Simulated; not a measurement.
# SrCl2 (Fm-3m): V_Cl, q = 0

One charge state (0) of a vacancy in SrCl2 (Fm-3m), run in a cell of 48 host atoms with 1 Cl taken out.

Main program and level: unnamed code; plane-wave PAW DFT, LDA; relaxation and single points of a defect supercell.

## (1) Set-up

The cell holds 47 atoms: 16 Sr and 31 Cl. Its edges and angles: a = 11.781 Å, b = 11.781 Å, c = 11.781 Å, α = 109.5°, β = 109.5°, γ = 109.5°. It derives from SrCl2 (space group Fm-3m). Nearest the centre at fractional (0.500, 0.500, 0.250): Sr7 at 2.95 Å, Sr10 at 2.95 Å, Sr16 at 2.95 Å, Sr11 at 2.95 Å, Cl41 at 3.40 Å, Cl43 at 3.40 Å, Cl37 at 3.40 Å, Cl38 at 3.40 Å.

The host's dielectric constants go in as inputs: 3.02 for the electrons alone, 7.80 with the ions, from a response run on this crystal (DFPT, PBEsol) at that run's own cell.

The cell's shortest repeat is 11.8 Å.

Spin is on, and the cell's moment is fixed at 1 μB.

## (2) Relaxing the atoms, LDA

Each atom starts 0.05 Å or so off its site in a random direction: a symmetric start keeps its symmetry, and would miss off-centre moves and Jahn–Teller distortions. Forces are taken at the zone centre alone. The electron count is odd, so at least one spin is unpaired; this run locks the moment at 1 μB.

The input, q0_M1.relax_smeared/input.yaml:

```yaml
crystal:
  lattice:
    - [-6.80191776, 6.80191776, 6.80191776]
    - [6.80191776, -6.80191776, 6.80191776]
    - [6.80191776, 6.80191776, -6.80191776]
  atoms:
    - { symbol: Sr, position: [0.0, 0.0, 0.0] }
    - { symbol: Sr, position: [0.0, 0.25, 0.75] }
    - { symbol: Sr, position: [0.0, 0.5, 0.5] }
    - { symbol: Sr, position: [0.0, 0.75, 0.25] }
    - { symbol: Sr, position: [0.25, 0.0, 0.75] }
    - { symbol: Sr, position: [0.25, 0.25, 0.5] }
    - { symbol: Sr, position: [0.25, 0.5, 0.25] }
    - { symbol: Sr, position: [0.25, 0.75, 0.0] }
    - { symbol: Sr, position: [0.5, 0.0, 0.5] }
    - { symbol: Sr, position: [0.5, 0.25, 0.25] }
    - { symbol: Sr, position: [0.5, 0.5, 0.0] }
    - { symbol: Sr, position: [0.5, 0.75, 0.75] }
    - { symbol: Sr, position: [0.75, 0.0, 0.25] }
    - { symbol: Sr, position: [0.75, 0.25, 0.0] }
    - { symbol: Sr, position: [0.75, 0.5, 0.75] }
    - { symbol: Sr, position: [0.75, 0.75, 0.5] }
    - { symbol: Cl, position: [0.0, 0.0, 0.25] }
    - { symbol: Cl, position: [0.0, 0.25, 0.0] }
    - { symbol: Cl, position: [0.0, 0.5, 0.75] }
    - { symbol: Cl, position: [0.0, 0.75, 0.5] }
    - { symbol: Cl, position: [0.25, 0.0, 0.0] }
    - { symbol: Cl, position: [0.25, 0.25, 0.75] }
    - { symbol: Cl, position: [0.25, 0.5, 0.5] }
    - { symbol: Cl, position: [0.25, 0.75, 0.25] }
    - { symbol: Cl, position: [0.5, 0.0, 0.75] }
    - { symbol: Cl, position: [0.5, 0.25, 0.5] }
    - { symbol: Cl, position: [0.5, 0.5, 0.25] }
    - { symbol: Cl, position: [0.5, 0.75, 0.0] }
    - { symbol: Cl, position: [0.75, 0.0, 0.5] }
    - { symbol: Cl, position: [0.75, 0.25, 0.25] }
    - { symbol: Cl, position: [0.75, 0.5, 0.0] }
    - { symbol: Cl, position: [0.75, 0.75, 0.75] }
    - { symbol: Cl, position: [0.0, 0.0, 0.75] }
    - { symbol: Cl, position: [0.0, 0.25, 0.5] }
    - { symbol: Cl, position: [0.0, 0.5, 0.25] }
    - { symbol: Cl, position: [0.0, 0.75, 0.0] }
    - { symbol: Cl, position: [0.25, 0.0, 0.5] }
    - { symbol: Cl, position: [0.25, 0.25, 0.25] }
    - { symbol: Cl, position: [0.25, 0.5, 0.0] }
    - { symbol: Cl, position: [0.25, 0.75, 0.75] }
    - { symbol: Cl, position: [0.5, 0.0, 0.25] }
    - { symbol: Cl, position: [0.5, 0.25, 0.0] }
    - { symbol: Cl, position: [0.5, 0.5, 0.75] }
    - { symbol: Cl, position: [0.5, 0.75, 0.5] }
    - { symbol: Cl, position: [0.75, 0.0, 0.0] }
    - { symbol: Cl, position: [0.75, 0.25, 0.75] }
    - { symbol: Cl, position: [0.75, 0.5, 0.5] }
    - { symbol: Cl, position: [0.75, 0.75, 0.25] }
  supercell: [1, 1, 1]
  defects: [{ vacancy: 26 }]
basis:
  ecutwfc: 420
  xc_grid: 2
hamiltonian:
  xc: lda
kpoints:
  mp_grid: { grid: [1, 1, 1] }
magnetization:
  spin_polarized: true
  initial_magnetization: 1
  spin_locking: { lock_magnetization: hard }
scf:
  occupations: { method: fermi_dirac, width: 0.01 }
  max_iter: 60
output:
  forces: true
  charged_corrections: { epsilon: 3.02, static_epsilon: 7.8 }
relax:
  f_tol: 0.01
  max_steps: 80
  random_displacement: { amplitude: 0.05, seed: 7 }
checkpoint:
  write: "../q0_M1.relax_smeared.run"
  compress: false
  write_wavefunctions: true
  write_every: 100000
```

On the command line:

```bash
> dft run input.yaml --threads 4 --pin off --max-ram 7536MiB --backend cpu --events-out ev --progress --plain --runs-dir out
```

Numbers of over 12 decimals in the logs are rounded to 6 here.

Log:

```text
[... repeated set-up lines and file paths are left out, and long positions are rounded to six places ...]
Engine: dft, aarch64-unknown-linux-gnu
Pseudopotentials: kind: paw
Pseudopotential: Sr, paw, valence charge 10, recommended cutoff 420 eV (normal), Sr.paw
Pseudopotential: Cl, paw, valence charge 7, recommended cutoff 420 eV (normal), Cl.paw
Functional definition: SPW92
  exchange = slater_x
  correlation = pw_c
Crystal: 47 atoms, lattice volume = 1258.792 Å³
Basis set: ecut = 420 eV, 24643 PW (Γ), exchange–correlation on 160×160×160 points (8 copies of the dense FFT grid, shifted against one another)
Bands: 236, of which v1, the nominal top of the filled ones, is band 189 counted from 1 (188 counted from 0)
Symmetry: 1 space group operations
k-points: 1
Non-local potential: Sr, projectors of the file, l = 0: 3, l = 1: 2, l = 2: 2
Non-local potential: Cl, projectors of the file, l = 0: 2, l = 1: 2, l = 2: 2
PAW form: soft (Blöchl's): semilocal exchange-correlation on the pseudo side does not see the compensation charge
PAW frozen core: Sr, regenerated for the run's functional, and the local potential with it (the file was generated under x = pbe(κ = 0.804, μ = 0.219515), c = pbe(β = 0.066725))
PAW frozen core: Cl, regenerated for the run's functional, and the local potential with it (the file was generated under x = pbe(κ = 0.804, μ = 0.219515), c = pbe(β = 0.066725))
PAW one-centre angular grid: Sr, 110 points (default); XC on 64 Gauss nodes
PAW one-centre angular grid: Cl, 110 points (default); XC on 64 Gauss nodes
Initial density: superposition of atomic densities (chi_scale 0.1, normalization cell, long waves kept (reshape's long-wave potential 0.18 eV rms))
Starting moments: Σ|m| = 1 μB on 47 of 47 sites
Initial wavefunctions: pseudopotential atomic-orbital guess
Functional: x = slater, c = lda
SCF iter   1: F=—  HF=-87614.295555 eV  |F-HF|=—  |Δ(HF+E_count)|=         —  Δρ=2.30e-2 (↑2.30e-2 ↓2.30e-2)  dr2=5.31e1  dr2_m=3.18e-2  M=1.000 μB ∫|m|=1.022 μB  β_m=0.30  ethr=3.10e-3  ⟨swp⟩=12.0  Hψ=3010  notcnv=0  defer=26
preconditioner: auto → Resta (q_TF=auto, 2.232 Å⁻¹)  ε∞=4.2  [insulator: Δε(μ)=1.215 eV  Ē_g=9.240 eV  σ=0.010 eV  W_gap=1.00  n_scr=224 (ndim 8)  ℏωp=16.5 eV  f_vac=0.005  D(μ)=0.00/eV (n_scr^D=0)  ε∞_Penn≈4.2]
spin=Collinear: Resta preconditioning applied to the charge; magnetization (m = ρ↑ − ρ↓) channel mixes plain (no charge-response kernel on spin).
SCF iter   2: F=—  HF=-87602.209615 eV  |F-HF|=—  |Δ(HF+E_count)|=    1.21e1  Δρ=1.40e-2 (↑1.39e-2 ↓1.40e-2)  dr2=2.19e1  dr2_m=1.70e-2  M=1.000 μB ∫|m|=1.016 μB  β_m=0.54  ethr=3.10e-3  ⟨swp⟩=4.0  Hψ=945  notcnv=0  defer=82
SCF iter   3: F=—  HF=-87593.040420 eV  |F-HF|=—  |Δ(HF+E_count)|=    9.17e0  Δρ=3.62e-3 (↑3.55e-3 ↓3.62e-3)  dr2=1.50e0  dr2_m=6.25e-4  M=1.000 μB ∫|m|=1.016 μB  β_m=0.77  ethr=3.10e-3  ⟨swp⟩=5.0  Hψ=813  notcnv=0  defer=82
SCF iter   4: F=—  HF=-87592.520790 eV  |F-HF|=—  |Δ(HF+E_count)|=   5.20e-1  Δρ=1.39e-3 (↑1.38e-3 ↓1.39e-3)  dr2=1.29e-1  dr2_m=7.82e-5  M=1.000 μB ∫|m|=1.023 μB  β_m=0.85  ethr=3.98e-4  ⟨swp⟩=3.0  Hψ=905  notcnv=0  defer=87
SCF iter   5: F=—  HF=-87592.511836 eV  |F-HF|=—  |Δ(HF+E_count)|=   8.95e-3  Δρ=2.69e-4 (↑2.69e-4 ↓2.66e-4)  dr2=6.42e-3  dr2_m=1.78e-6  M=1.000 μB ∫|m|=1.025 μB  β_m=0.93  ethr=3.41e-5  ⟨swp⟩=4.0  Hψ=779  notcnv=0  defer=87
SCF iter   6: F=—  HF=-87592.515913 eV  |F-HF|=—  |Δ(HF+E_count)|=   4.08e-3  Δρ=6.63e-5 (↑6.55e-5 ↓6.63e-5)  dr2=2.94e-4  dr2_m=9.76e-7  M=1.000 μB ∫|m|=1.023 μB  β_m=0.96  ethr=1.70e-6  ⟨swp⟩=3.0  Hψ=587  notcnv=0  defer=87
SCF iter   7: F=—  HF=-87592.517899 eV  |F-HF|=—  |Δ(HF+E_count)|=   1.99e-3  Δρ=2.36e-5 (↑2.30e-5 ↓2.36e-5)  dr2=3.58e-5  dr2_m=3.94e-8  M=1.000 μB ∫|m|=1.023 μB  β_m=0.93  ethr=7.81e-8  ⟨swp⟩=2.0  Hψ=720  notcnv=0  defer=87
SCF iter   8: F=—  HF=-87592.517908 eV  |F-HF|=—  |Δ(HF+E_count)|=   8.75e-6  Δρ=5.91e-6 (↑5.91e-6 ↓5.68e-6)  dr2=2.57e-6  dr2_m=8.81e-10  M=1.000 μB ∫|m|=1.023 μB  β_m=0.96  ethr=6.63e-10  ⟨swp⟩=3.0  Hψ=1709  notcnv=0
SCF iter   9: F=-87592.517908 eV  HF=-87592.517908 eV  |F-HF|=1.76e-9  |Δ(HF+E_count)|=   6.81e-8  Δρ=8.31e-7 (↑8.07e-7 ↓8.31e-7)  dr2=4.55e-8  dr2_m=2.15e-10  M=1.000 μB ∫|m|=1.023 μB  ethr=6.63e-10  ⟨swp⟩=4.0  Hψ=1295  notcnv=0
SCF 1 converged in 9 iterations: F = -87592.517908 eV  dr2 = 4.55e-8
  greatest PAW one-centre occupation: 0.987 electrons in one spin orbital (limit 2), on the Sr atom at site 10 (counted from 0), in its partial waves of l = 0
relax step   1: F+E_penalty+E_count = -87592.51790808 eV  Δ(F+E_penalty+E_count) = +0.000e0 eV  max|allowed force component| = 2.940e-1 eV/Å  Δτ_max = 0.0000 Å  (9 SCF iters, dr2 threshold 2.50e-6 eV, accepted)
[... the SCF cycles and remarks between the steps are left out from here to the last step ...]
relax step   2: F+E_penalty+E_count = -87592.73245679 eV  Δ(F+E_penalty+E_count) = -2.145e-1 eV  max|allowed force component| = 1.468e-1 eV/Å  Δτ_max = 0.1195 Å  (6 SCF iters, dr2 threshold 5.40e-6 eV, accepted)
relax step   3: F+E_penalty+E_count = -87592.76634478 eV  Δ(F+E_penalty+E_count) = -3.389e-2 eV  max|allowed force component| = 3.468e-3 eV/Å  Δτ_max = 0.0388 Å  (6 SCF iters, dr2 threshold 1.35e-6 eV, accepted)
iter 1 solved again at ethr=2.78e-11 eV; its pass at ethr=3.10e-3 eV (dr2=1.05e-7 eV) is discarded
SCF iter   1: F=—  HF=-87592.766345 eV  |F-HF|=—  |Δ(HF+E_count)|=         —  Δρ=1.15e-6 (↑1.11e-6 ↓1.15e-6)  dr2=1.04e-7  dr2_m=1.98e-10  M=1.000 μB ∫|m|=1.025 μB  β_m=0.30  ethr=2.78e-11  ⟨swp⟩=1.0  Hψ=1314  notcnv=0  defer=87
SCF iter   2: F=-87592.766345 eV  HF=-87592.766345 eV  |F-HF|=1.51e-8  |Δ(HF+E_count)|=   4.48e-9  Δρ=7.95e-7 (↑7.60e-7 ↓7.95e-7)  dr2=5.32e-8  dr2_m=1.25e-10  M=1.000 μB ∫|m|=1.025 μB  ethr=2.65e-11  ⟨swp⟩=2.0  Hψ=931  notcnv=0
SCF 4 converged in 2 iterations: F = -87592.766345 eV  dr2 = 5.32e-8
relax step   4: F+E_penalty+E_count = -87592.76634480 eV  Δ(F+E_penalty+E_count) = -1.627e-8 eV  max|allowed force component| = 3.461e-3 eV/Å  Δτ_max = 0.0000 Å  (2 SCF iters, accepted)
NSCF: frozen V_eff on 1 k-points
the band table was solved once a step of the walk had ended and its energy, with any forces and stress, was formed, with the checks that follow a solve (2291 applications of the Hamiltonian). They found nothing against the state; [...]
SCF converged after 2 iterations
Magnetization: 1.0000 μB (189.0000 up, 188.0000 down)
Absolute magnetization: 1.0248 μB (∫|ρ↑−ρ↓|, with the PAW one-centre terms)
Spin contamination: 0.0007 ħ² per cell (⟨S²⟩ above its minimum at these occupations)
Per-site moments (μB) at R_I (Å): [(0.00144941, 1.211572), (0.00145871, 1.211303), (0.0014523, 1.211548), [... 44 left out ...]
Free energy (F): -87592.766345 eV
Harris-Foulkes:  -87592.766345 eV  (|F-HF|=1.51e-8)
Internal energy: -87592.766345 eV  (E = F + TS)
E sigma→0 (E₀):  -87592.766345 eV
Fermi energy:    7.851382 (↑ 8.072566, ↓ 5.772236) eV
--- Per-component energies (eV) ---
  E_band       = -2211.188434
  E_kinetic    = 8954.594727
  E_local      = -18466.718305  (includes V_loc(G=0)·N_el)
  E_nonlocal   = 4234.837225
  E_hartree    = 5044.890471
  E_xc         = -6050.878214
  E_vxc        = -6383.159591  (∫ρ·V_xc dr)
  E_paw        = -60937.995797  (= ΣΔE_a)
  E_vpaw       = -640.527101  (= ΣTr[D̂ρ^β])
  E_aug_tail   = 0.003064  (compensation charges beyond the density's cutoff)
  E_ewald      = -20382.110927
  E_core_change = 10.611411  (= ΣΔE_core)
  E_smearing   = -0.000000  (= −TS)
  E_closure    = 0.000000  (closes the sum)
  Σ components = -87592.766345   (vs F -87592.766345, Δ=0.00e0)
--- Forces (eV/Å), atoms counted from 1 ---
  atom   1  Sr    -0.00058849     0.00075924    -0.00052707
  atom   2  Sr     0.00008522    -0.00076068    -0.00314368
  [... 4 atoms left out ...]
  atom   7  Sr     0.00014390     0.00122164    -0.00127978
  [... 2 atoms left out ...]
  atom  10  Sr     0.00140630    -0.00073803    -0.00107571
  atom  11  Sr    -0.00067818    -0.00089842     0.00091635
  [... 4 atoms left out ...]
  atom  16  Sr     0.00203123    -0.00132728    -0.00208465
  [... 20 atoms left out ...]
  atom  37  Cl    -0.00129159    -0.00197633    -0.00313797
  atom  38  Cl    -0.00014691    -0.00173287     0.00077411
  [... 2 atoms left out ...]
  atom  41  Cl     0.00105768     0.00166539     0.00094685
  [... 1 atom left out ...]
  atom  43  Cl     0.00224697    -0.00195126    -0.00274365
  [... 2 atoms left out ...]
  atom  46  Cl    -0.00087453     0.00346127     0.00145896
  atom  47  Cl    -0.00157672    -0.00172145    -0.00172816
  max |Σ_I F_I| component: 3.29e-5 eV/Å
--- Band table (eV) ---
  k-point 0 ↑: bands = ["-29.0555", "-29.0516", "-29.0515", "-29.0509", [... 228 left out ...] "10.6639", "11.0202", "11.0202", "11.0203"]
  k-point 0 ↓: bands = ["-29.0542", "-29.0507", "-29.0505", "-29.0499", [... 228 left out ...] "10.7100", "11.0367", "11.0368", "11.0369"]
--- Relaxed structure (4 steps of the walk, 4 accepted, 0 SCFs on fresh bases) ---
  F+E_penalty+E_count = -87592.76634480 eV   max|allowed force component| = 3.461e-3 eV/Å
  atoms:
    - { symbol: Sr, position: [0.000431, 0.001281, 0.000625] }
    - { symbol: Sr, position: [0.000331, 0.250908, 0.750863] }
    [... 4 atoms left out ...]
    - { symbol: Sr, position: [0.246806, 0.500051, 0.249745] }
    [... 2 atoms left out ...]
    - { symbol: Sr, position: [0.499160, 0.247361, 0.249579] }
    - { symbol: Sr, position: [0.499205, 0.500019, -0.002623] }
    [... 4 atoms left out ...]
    - { symbol: Sr, position: [0.751816, 0.752551, 0.502180] }
    [... 20 atoms left out ...]
    - { symbol: Cl, position: [0.254481, 0.255216, 0.249825] }
    - { symbol: Cl, position: [0.254181, 0.499992, 0.004732] }
    [... 2 atoms left out ...]
    - { symbol: Cl, position: [0.499118, 0.254887, 0.004590] }
    [... 1 atom left out ...]
    - { symbol: Cl, position: [0.499388, 0.744931, 0.494671] }
    [... 2 atoms left out ...]
    - { symbol: Cl, position: [0.743895, 0.499933, 0.494478] }
    - { symbol: Cl, position: [0.744379, 0.745145, 0.249811] }
```

The job ended after 53 s (4 threads of Arm Neoverse V1, shared host; peak memory 1.8 GiB).

Relaxation path:

```csv
step,energy less that of the first step (eV),largest force component (eV/Å)
1,0.0000,0.2940
2,-0.2145,0.1468
3,-0.2484,0.0035
4,-0.2484,0.0035
```

The atoms that moved most (Å, from the sites as typed, ahead of the random displacement, the mean shift of all atoms taken out):

```csv
atom,dx,dy,dz,length
Cl46,0.000,-0.071,-0.001,0.071
Cl37,0.000,0.001,0.071,0.071
Cl43,-0.070,0.002,0.001,0.070
Cl38,0.000,0.068,0.000,0.068
Cl41,0.067,0.000,0.000,0.067
Cl47,0.001,0.001,-0.066,0.066
Sr16,0.016,0.017,0.019,0.030
Cl40,-0.018,0.017,-0.018,0.030
```

The largest force component ends at 0.0035 eV/Å, within the tolerance of 0.01 eV/Å. The energy fell by 0.25 eV, counted from the randomly displaced start.

Neighbours of the ideal centre at the end:

```csv
atom,distance (Å)
Sr16,2.971
Sr10,2.971
Sr11,2.973
Sr7,2.982
Cl46,3.322
Cl41,3.331
Cl47,3.331
Cl37,3.334
Cl43,3.334
Cl38,3.340
```

[end of part 1 of 2]

[Logs are printed without paths, hosts, clocks, repeated set-up lines and the standing remarks that a program may print on its own settings, such as how far it seeks lower states.]

[Hosts, paths, dates, database ids (printed as entryN), source tags and the programs' standing remarks are cut or masked in the printed files.]

[A defect's name tells the site on which it was built; relaxed atoms can leave that site.]

[For some hosts the program warned that the k-mesh of the response run may be too coarse for force constants and the static dielectric constant; such warnings are not shown here.]
